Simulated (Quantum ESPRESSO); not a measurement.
**TiRu (Pm-3m): the Ti K absorption edge**

Aim: the near-edge shape at the Ti K edge of TiRu (Pm-3m), and what the core hole does to it.

Program: Quantum ESPRESSO 7.5. Level of theory: X-ray absorption near-edge structure, plane-wave PAW LDA, one-electron final states by a Lanczos continued fraction. Results are calculated unless marked as measured.

Report form: the programs' logs are mostly left out.

## Step 1: The structure

It takes space group Pm-3m (No. 221, cubic). Conventional cell: a = 3.067 Å, b = 3.067 Å, c = 3.067 Å, α = 90.00°, β = 90.00°, γ = 90.00°. Ru has 8 Ti at 2.66 Å nearest. Nearest to Ti lie 8 Ru at 2.66 Å. Farther neighbours are not listed.

Coordinates:

```cif
data_structure
_symmetry_space_group_name_H-M 'P 1'
_symmetry_Int_Tables_number 1
_cell_length_a 3.0670
_cell_length_b 3.0670
_cell_length_c 3.0670
_cell_angle_alpha 90.000
_cell_angle_beta 90.000
_cell_angle_gamma 90.000
_cell_volume 28.85
loop_
_atom_site_label
_atom_site_type_symbol
_atom_site_fract_x
_atom_site_fract_y
_atom_site_fract_z
_atom_site_occupancy
Ru1 Ru 0.00000 0.00000 0.00000 1
Ti2 Ti 0.50000 0.50000 0.50000 1
```

## Step 2: The field without a hole

A plain self-consistent run shows whether there is a gap, which decides the set-up of the core-hole run.

Input file scf.in:

```
&control
   calculation='scf', prefix='x', pseudo_dir='../pp', outdir='tmp', tprnfor=.true.
/
&system
   ibrav=0, nat=2, ntyp=2, nbnd=14
   ecutwfc=52, ecutrho=400
   occupations='smearing', smearing='mv', degauss=0.015
/
&electrons
   conv_thr=2.0e-08, electron_maxstep=120
   mixing_beta=0.5
/
ATOMIC_SPECIES
Ru 1.0 Ru.lda-spn-kjpaw.UPF
Ti3 1.0 Ti.lda-nx-kjpaw.UPF
CELL_PARAMETERS angstrom
  3.06700000 0.00000000 0.00000000
  0.00000000 3.06700000 0.00000000
  0.00000000 0.00000000 3.06700000
ATOMIC_POSITIONS crystal
Ru   0.00000000 0.00000000 0.00000000
Ti3  0.50000000 0.50000000 0.50000000
K_POINTS automatic
9 9 9 0 0 0
```

Input file Ru.lda-spn-kjpaw.ld1.in:

```
&input
   title='Ru', zed=44., rel=1, iswitch=3, dft='PZ',
   config='[Kr] 5s2 5p0 4d6'
/
&inputp
   file_pseudopw='Ru.lda-spn-kjpaw.UPF', author='',
   lpaw=.true.,
   pseudotype=3,
   lloc=-1,
   rcloc=1.3,
   which_augfun='PSQ',
   rmatch_augfun_nc=.true.,
   nlcc=.true.,
   new_core_ps=.true.,
   rcore=1.0,
   tm=.true.,
   lgipaw_reconstruction=.true., use_paw_as_gipaw=.true.
/
6
4S  1  0  2.00  0.00  1.00  1.30  0.0
5S  2  0  2.00  0.00  1.00  1.30  0.0
4P  2  1  6.00  0.00  0.90  1.40  0.0
5P  2  1  0.00 -2.50  0.90  1.40  0.0
4D  3  2  6.00  0.00  1.10  1.70  0.0
4D  3  2  0.00  0.50  1.10  1.70  0.0
```

Input file Ti.lda-nx-kjpaw.ld1.in:

```
&input
   title='Ti', zed=22., rel=1, iswitch=3, dft='PZ',
   config='[Ar] 4s2 4p0 3d2'
/
&inputp
   file_pseudopw='Ti.lda-nx-kjpaw.UPF', author='',
   lpaw=.true.,
   pseudotype=3,
   lloc=-1,
   rcloc=2.55,
   which_augfun='PSQ',
   rmatch_augfun_nc=.true.,
   nlcc=.true.,
   new_core_ps=.true.,
   rcore=1.3,
   tm=.true.,
   lgipaw_reconstruction=.true., use_paw_as_gipaw=.true.
/
6
4S  1  0  2.00  0.00  2.00  2.75  0.0
4S  1  0  0.00  3.00  2.00  2.75  0.0
4P  2  1  0.00  0.00  2.00  2.75  0.0
4P  2  1  0.00  3.00  2.00  2.75  0.0
3D  3  2  2.00  0.00  1.20  2.30  0.0
3D  3  2  0.00  0.30  1.20  2.30  0.0
```

Started as:

```
OMP_NUM_THREADS=1 mpirun --oversubscribe --bind-to none -np 4 pw.x -nk 4 -in scf.in > scf.out
```

Elapsed: 5.1 s, on 4 MPI ranks of Arm Neoverse V1, shared host; peak memory 0.08 GiB.

Absorbing atoms carry a label of their own (element plus a letter or digit), as the spectrum program needs them as separate species.

The mesh shows no gap, so the system is treated as a metal and the core electron is put at the Fermi level (neutral cell).

## Step 3: Spectrum without a core hole, Ti atom 2

This cheap baseline ignores the attraction of the hole: it shows the absorber's empty states as they are in the ground state.

The absorber has 8 Ru at 2.66 Å and 6 Ti at 3.07 Å (cube and octahedron, as in bcc, site symmetry m-3m).

Input file xspectra.in:

```
&input_xspectra
   calculation='xanes_dipole', edge='K'
   prefix='x', outdir='tmp', xiabs=2, xe0=15.8534
   xonly_plot=.false., x_save_file='xanes.sav'
   xniter=3000, xcheck_conv=20, xerror=0.005
   xcoordcrys=.false., xepsilon(1)=1, xepsilon(2)=0, xepsilon(3)=0
/
&plot
   xnepoint=413, xemin=-10, xemax=45, terminator=.true., cut_occ_states=.true.
   xgamma=0.4
/
&pseudos
   filecore='../Ti.wfc'
/
&cut_occ
   cut_desmooth=0.1, cut_stepl=0.05, cut_stepu=0.05, cut_ierror=1e-5
/
8 8 8 0 0 0
```

Started as:

```
OMP_NUM_THREADS=1 mpirun --oversubscribe --bind-to none -np 4 xspectra.x -nk 4 -in xspectra.in > xspectra.out
```

Elapsed: 18 s, on 4 MPI ranks; peak memory 0.08 GiB.

The Ti K spectrum, Ti atom 2, no core hole (energy from the energy zero of the input (xe0, at the border of filled and empty states); intensity scaled to a mean of 1 over the first 20 eV; the points at xe0, where the cut of filled states can leave a spike, are interpolated):

```tsv
E (eV)	intensity
-2.0	0.03
-1.4	0.05
-0.8	0.07
-0.2	0.16
0.4	0.29
1.0	0.35
1.6	0.52
2.2	0.49
2.8	0.37
3.4	0.31
4.0	0.41
4.6	0.58
5.2	0.62
5.8	0.66
6.4	0.62
7.0	0.71
7.6	0.68
8.2	0.45
8.8	0.51
9.4	0.68
10.0	0.69
10.6	0.90
11.2	1.35
11.8	1.13
12.4	1.43
13.0	1.69
13.6	1.41
14.2	1.75
14.8	1.52
15.4	1.40
16.0	1.43
16.6	1.08
17.2	1.48
17.8	1.90
18.4	2.26
19.0	1.68
19.6	1.85
20.2	1.38
20.8	1.08
21.4	0.99
22.0	1.00
22.6	0.87
23.2	0.99
23.8	0.78
24.4	1.08
25.0	1.45
25.6	1.21
26.2	1.27
26.8	1.06
27.4	1.16
28.0	1.35
28.6	1.07
29.2	1.04
29.8	0.87
30.4	0.78
31.0	0.94
31.6	1.20
```

Main maxima below 30 eV (height): 1.7 eV (0.53), 7.4 eV (0.73), 12.8 eV (1.73), 14.3 eV (1.76), 15.8 eV (1.57), 18.4 eV (2.27), 19.5 eV (1.85) and 24.8 eV (1.47). A K edge sees empty p states. The weak features of the first eV are p character mixed into the empty d bands; the main 4p edge lies above them.

## Step 4: Another broadening

The final state's lifetime shortens with energy, so measured features broaden above the edge; the saved Lanczos coefficients are redrawn with a width that grows.

Input file xspectra_plot.in:

```
&input_xspectra
   calculation='xanes_dipole', edge='K'
   prefix='x', outdir='tmp', xiabs=2, xe0=15.8534
   xonly_plot=.true., x_save_file='xanes.sav'
   xniter=3000, xcheck_conv=20, xerror=0.005
   xcoordcrys=.false., xepsilon(1)=1, xepsilon(2)=0, xepsilon(3)=0
/
&plot
   xnepoint=413, xemin=-10, xemax=45, terminator=.true., cut_occ_states=.true.
   gamma_mode='variable', gamma_energy(1)=4, gamma_energy(2)=25, gamma_value(1)=0.47, gamma_value(2)=4
/
&pseudos
   filecore='../Ti.wfc'
/
&cut_occ
   cut_desmooth=0.1, cut_stepl=0.05, cut_stepu=0.05, cut_ierror=1e-5
/
8 8 8 0 0 0
```

Started as:

```
OMP_NUM_THREADS=1 xspectra.x -in xspectra_plot.in > xspectra_plot.out
```

Elapsed: 4.3 s, on 1 MPI rank; peak memory 0.06 GiB.

With a Lorentzian half width 0.47 eV up to 4 eV, rising linearly to 4 eV at 25 eV, the maxima are 1.9 eV (0.58), 7.1 eV (0.74) and 17.8 eV (1.52).

## Step 5: Reference energy of the supercell

The photon energy needs a difference of total energies, so the cell and mesh of the coming hole run are first run without a hole.

Input file scf.in:

```
&control
   calculation='scf', prefix='x', pseudo_dir='../pp', outdir='tmp', tprnfor=.true.
/
&system
   ibrav=0, nat=16, ntyp=2, nbnd=99
   ecutwfc=52, ecutrho=400
   occupations='smearing', smearing='mv', degauss=0.015
/
&electrons
   conv_thr=1.6e-07, electron_maxstep=120
   mixing_beta=0.5
/
ATOMIC_SPECIES
Ru 1.0 Ru.lda-spn-kjpaw.UPF
Ti 1.0 Ti.lda-nx-kjpaw.UPF
CELL_PARAMETERS angstrom
  6.13400000 0.00000000 0.00000000
  0.00000000 6.13400000 0.00000000
  0.00000000 0.00000000 6.13400000
ATOMIC_POSITIONS crystal
Ru   0.00000000 0.00000000 0.00000000
Ru   0.00000000 0.00000000 0.50000000
Ru   0.00000000 0.50000000 0.00000000
Ru   0.50000000 0.00000000 0.00000000
Ru   0.00000000 0.50000000 0.50000000
Ru   0.50000000 0.00000000 0.50000000
Ru   0.50000000 0.50000000 0.00000000
Ru   0.50000000 0.50000000 0.50000000
Ti   0.25000000 0.25000000 0.25000000
Ti   0.25000000 0.25000000 0.75000000
Ti   0.25000000 0.75000000 0.25000000
Ti   0.75000000 0.25000000 0.25000000
Ti   0.25000000 0.75000000 0.75000000
Ti   0.75000000 0.25000000 0.75000000
Ti   0.75000000 0.75000000 0.25000000
Ti   0.75000000 0.75000000 0.75000000
K_POINTS automatic
4 4 4 0 0 0
```

Started as:

```
OMP_NUM_THREADS=1 mpirun --oversubscribe --bind-to none -np 4 pw.x -nk 4 -in scf.in > scf.out
```

Elapsed: 3 min, on 4 MPI ranks; peak memory 0.42 GiB; 12 min of CPU time.

Reference energy: -1170899.487 eV with the cores included.

## Step 6: The atom with a core hole

The frozen core must hold the hole, so the absorber gets a data set of its own.

Input file Ti.lda-nx-kjpaw-1sch.ld1.in:

```
&input
   title='Ti', zed=22., rel=1, iswitch=3, dft='PZ',
   config='1s1 2s2 2p6 3s2 3p6 4s2 4p0 3d3'
/
&inputp
   file_pseudopw='Ti.lda-nx-kjpaw-1sch.UPF', author='',
   lpaw=.true.,
   pseudotype=3,
   lloc=-1,
   rcloc=2.55,
   which_augfun='PSQ',
   rmatch_augfun_nc=.true.,
   nlcc=.true.,
   new_core_ps=.true.,
   rcore=1.3,
   tm=.true.,
   zval=5,
   lgipaw_reconstruction=.true., use_paw_as_gipaw=.true.
/
6
4S  1  0  2.00  0.00  2.00  2.75  0.0
4S  1  0  0.00  3.00  2.00  2.75  0.0
4P  2  1  0.00  0.00  2.00  2.75  0.0
4P  2  1  0.00  3.00  2.00  2.75  0.0
3D  3  2  3.00  0.00  1.20  2.30  0.0
3D  3  2  0.00  0.30  1.20  2.30  0.0
```

Started as:

```
ld1.x < Ti.lda-nx-kjpaw-1sch.ld1.in > Ti.lda-nx-kjpaw-1sch.ld1.out
```

Wall time 0.79 s (1 MPI rank); peak memory 0.12 GiB.

Removing the core electron and adding it to the valence shell costs the free atom 4972.0 eV.

## Step 7: Supercell with XCH, Ti atom 2

The holes are 6.1 Å apart. The excited electron is kept in the cell, where it fills the lowest empty states and screens the hole.

Changes to scf.in since step 5:

```diff
@@ -4,3 +4,3 @@
 &system
-   ibrav=0, nat=16, ntyp=2, nbnd=99
+   ibrav=0, nat=16, ntyp=3, nbnd=100
    ecutwfc=52, ecutrho=400
@@ -14,2 +14,3 @@
 Ru 1.0 Ru.lda-spn-kjpaw.UPF
+Ti0 1.0 Ti.lda-nx-kjpaw-1sch.UPF
 Ti 1.0 Ti.lda-nx-kjpaw.UPF
@@ -28,3 +29,3 @@
 Ru   0.50000000 0.50000000 0.50000000
-Ti   0.25000000 0.25000000 0.25000000
+Ti0  0.25000000 0.25000000 0.25000000
 Ti   0.25000000 0.25000000 0.75000000
```

Started as:

```
OMP_NUM_THREADS=1 mpirun --oversubscribe --bind-to none -np 4 pw.x -nk 4 -in scf.in > scf.out
```

The job ended after 3.1 min (4 MPI ranks; peak memory 0.43 GiB; 12 min of CPU time).

Energy with the hole: -1165928.162 eV, cores included.

## Step 8: Spectrum with XCH, Ti atom 2

The Lanczos recursion gives the spectrum without computing empty bands; each polarisation needs a run of its own on the full k mesh. xe0 is set between filled and empty states, and states below it are cut, here at the Fermi level, which holds the excited electron. The file of filecore holds the core orbital, taken from the hole-free data set.

Changes to xspectra.in since step 3:

```diff
@@ -2,3 +2,3 @@
    calculation='xanes_dipole', edge='K'
-   prefix='x', outdir='tmp', xiabs=2, xe0=15.8534
+   prefix='x', outdir='tmp', xiabs=2, xe0=16.1057
    xonly_plot=.false., x_save_file='xanes.sav'
@@ -17,2 +17,2 @@
 /
-8 8 8 0 0 0
+4 4 4 0 0 0
```

Started as:

```
OMP_NUM_THREADS=1 mpirun --oversubscribe --bind-to none -np 4 xspectra.x -nk 4 -in xspectra.in > xspectra.out
```

Wall time 2.5 min (4 MPI ranks); peak memory 0.26 GiB.

The Ti K spectrum, Ti atom 2, excited-electron core hole (neutral cell) (energy from the energy zero of the input (xe0, at the border of filled and empty states); intensity scaled to a mean of 1 over the first 20 eV; the points at xe0, where the cut of filled states can leave a spike, are interpolated):

```tsv
E (eV)	intensity
-2.0	0.03
-1.5	0.04
-1.0	0.05
-0.5	0.08
0.0	0.18
0.5	0.27
1.0	0.39
1.5	0.44
2.0	0.42
2.5	0.36
3.0	0.30
3.5	0.36
4.0	0.48
4.5	0.58
5.0	0.58
5.5	0.63
6.0	0.60
6.5	0.69
7.0	0.70
7.5	0.54
8.0	0.44
8.5	0.53
9.0	0.66
9.5	0.74
10.0	0.84
10.5	1.20
11.0	1.36
11.5	1.15
12.0	1.38
12.5	1.78
13.0	1.52
13.5	1.47
14.0	1.82
14.5	1.47
15.0	1.32
15.5	1.49
16.0	1.10
16.5	1.22
17.0	1.66
17.5	2.02
18.0	2.15
18.5	1.62
19.0	1.60
19.5	1.57
20.0	1.16
20.5	0.95
21.0	0.90
21.5	1.05
22.0	0.85
22.5	0.95
23.0	0.89
23.5	0.77
24.0	1.02
24.5	1.47
25.0	1.30
25.5	1.11
26.0	1.21
26.5	1.08
27.0	1.13
27.5	1.44
28.0	1.11
28.5	1.03
29.0	0.98
29.5	0.81
30.0	0.81
30.5	0.92
31.0	1.15
31.5	1.24
32.0	1.19
```

Main maxima below 30 eV (height): 1.6 eV (0.44), 7.0 eV (0.71), 12.6 eV (1.79), 13.9 eV (1.84), 15.5 eV (1.49), 17.9 eV (2.16), 19.2 eV (1.73) and 24.6 eV (1.49). A K edge sees empty p states. The first eV above the zero hold little dipole weight, as the lowest empty bands are of d character; the main edge, of 4p character, rises through 0.6 near 9 eV above the zero.

The total-energy difference is 4971.32 eV. One term is added: -22.68 eV, since the hole is spin-paired here and a spin-polarised one costs that much less in the free atom (computed apart). The photon energy is then 4948.64 eV. The tabulated edge of the element is 4966 eV. The functional leaves an error in such absolute values: in the free atom LDA prices this hole 13.2 eV below PBE (computed apart), and PBE is itself good to a few eV.

## Step 9: Another broadening

Changes to xspectra_plot.in since step 4:

```diff
@@ -2,3 +2,3 @@
    calculation='xanes_dipole', edge='K'
-   prefix='x', outdir='tmp', xiabs=2, xe0=15.8534
+   prefix='x', outdir='tmp', xiabs=2, xe0=16.1057
    xonly_plot=.true., x_save_file='xanes.sav'
@@ -17,2 +17,2 @@
 /
-8 8 8 0 0 0
+4 4 4 0 0 0
```

Started as:

```
OMP_NUM_THREADS=1 xspectra.x -in xspectra_plot.in > xspectra_plot.out
```

Run time: 1.2 s. Hardware: 1 MPI rank; peak memory 0.05 GiB.

With a Lorentzian half width 0.47 eV up to 4 eV, rising linearly to 4 eV at 25 eV, the maxima are 1.6 eV (0.49), 6.7 eV (0.73) and 17.2 eV (1.49).

## Step 10: Another broadening

The saved Lanczos coefficients are redrawn with another constant width, to see how the features depend on it.

Changes to xspectra_plot.in since step 9:

```diff
@@ -9,3 +9,3 @@
    xnepoint=413, xemin=-10, xemax=45, terminator=.true., cut_occ_states=.true.
-   gamma_mode='variable', gamma_energy(1)=4, gamma_energy(2)=25, gamma_value(1)=0.47, gamma_value(2)=4
+   xgamma=0.15
 /
```

Run time: 1.2 s. Hardware: 1 MPI rank; peak memory 0.05 GiB.

With a Lorentzian half width 0.15 eV, the maxima are 1.1 eV (0.51), 6.6 eV (0.83), 7.1 eV (0.85), 12.4 eV (2.55), 13.9 eV (2.59), 17.4 eV (2.33), 17.9 eV (2.74), 19.2 eV (2.37) and 27.4 eV (2.10).

## Step 11: Quadrupole spectrum with XCH, Ti atom 2

Pre-edge features of transition metals can come from s→d transitions, which the dipole operator misses, so the quadrupole term is computed on the same field.

Changed against the first core-hole run: operator from dipole to quadrupole.

Input file xspectra.in:

```
&input_xspectra
   calculation='xanes_quadrupole', edge='K'
   prefix='x', outdir='tmp', xiabs=2, xe0=16.1057
   xonly_plot=.false., x_save_file='xanes.sav'
   xniter=3000, xcheck_conv=20, xerror=0.005
   xcoordcrys=.false., xepsilon(1)=1, xepsilon(2)=0, xepsilon(3)=0
   xkvec(1)=0, xkvec(2)=1, xkvec(3)=0
/
&plot
   xnepoint=226, xemin=-8, xemax=22, terminator=.true., cut_occ_states=.true.
   xgamma=0.4
/
&pseudos
   filecore='../Ti.wfc'
/
&cut_occ
   cut_desmooth=0.1, cut_stepl=0.05, cut_stepu=0.05, cut_ierror=1e-5
/
4 4 4 0 0 0
```

Started as:

```
OMP_NUM_THREADS=1 mpirun --oversubscribe --bind-to none -np 4 xspectra.x -nk 4 -in xspectra.in > xspectra.out
```

Elapsed: 3.2 min, on 4 MPI ranks; peak memory 0.26 GiB; 13 min of CPU time.

Dipole and quadrupole parts on one scale (eps x, k y):

```tsv
E (eV)	dipole	quadrupole × 20
-3.0	0.02	0.01
-2.0	0.03	0.01
-1.0	0.05	0.03
0.0	0.18	0.15
1.0	0.39	0.22
2.0	0.42	0.13
3.0	0.30	0.08
4.0	0.48	0.04
5.0	0.58	0.03
6.0	0.60	0.03
7.0	0.70	0.02
8.0	0.44	0.02
9.0	0.66	0.03
10.0	0.84	0.04
11.0	1.36	0.03
12.0	1.38	0.03
13.0	1.52	0.02
14.0	1.82	0.03
15.0	1.32	0.02
16.0	1.10	0.02
17.0	1.66	0.02
18.0	2.15	0.01
19.0	1.60	0.01
20.0	1.16	0.02
21.0	0.90	0.01
22.0	0.85	0.02
```

## Step 12: Reference energy of the supercell

The cutoff changes for the next run, so it gets a reference energy of its own.

Changes to scf.in since step 7:

```diff
@@ -4,4 +4,4 @@
 &system
-   ibrav=0, nat=16, ntyp=3, nbnd=100
-   ecutwfc=52, ecutrho=400
+   ibrav=0, nat=16, ntyp=2, nbnd=99
+   ecutwfc=75, ecutrho=600
    occupations='smearing', smearing='mv', degauss=0.015
@@ -14,3 +14,2 @@
 Ru 1.0 Ru.lda-spn-kjpaw.UPF
-Ti0 1.0 Ti.lda-nx-kjpaw-1sch.UPF
 Ti 1.0 Ti.lda-nx-kjpaw.UPF
@@ -29,3 +28,3 @@
 Ru   0.50000000 0.50000000 0.50000000
-Ti0  0.25000000 0.25000000 0.25000000
+Ti   0.25000000 0.25000000 0.25000000
 Ti   0.25000000 0.25000000 0.75000000
```

Started as:

```
OMP_NUM_THREADS=1 mpirun --oversubscribe --bind-to none -np 4 pw.x -nk 4 -in scf.in > scf.out
```

The job ended after 4.6 min (4 MPI ranks; peak memory 0.68 GiB).

Reference energy: -1170899.935 eV with the cores included.

(Continued in part 2 of 2.)

[Logs are printed without paths, hosts, clocks, repeated set-up lines and the standing remarks that a program may print on its own settings, such as how far it seeks lower states.]

[Hosts, paths, dates, database ids (printed as entryN), source tags and the programs' standing remarks are cut or masked in the printed files.]

[Lists of maxima count a maximum above −3 eV only where it reaches 4 % of the highest in the window and stands out from its surroundings by 2 % of it (1.5 % where it reaches 55 %); shoulders and weaker maxima are passed over, and of the rest the first, up to two pre-edge ones and the few strongest are named.]
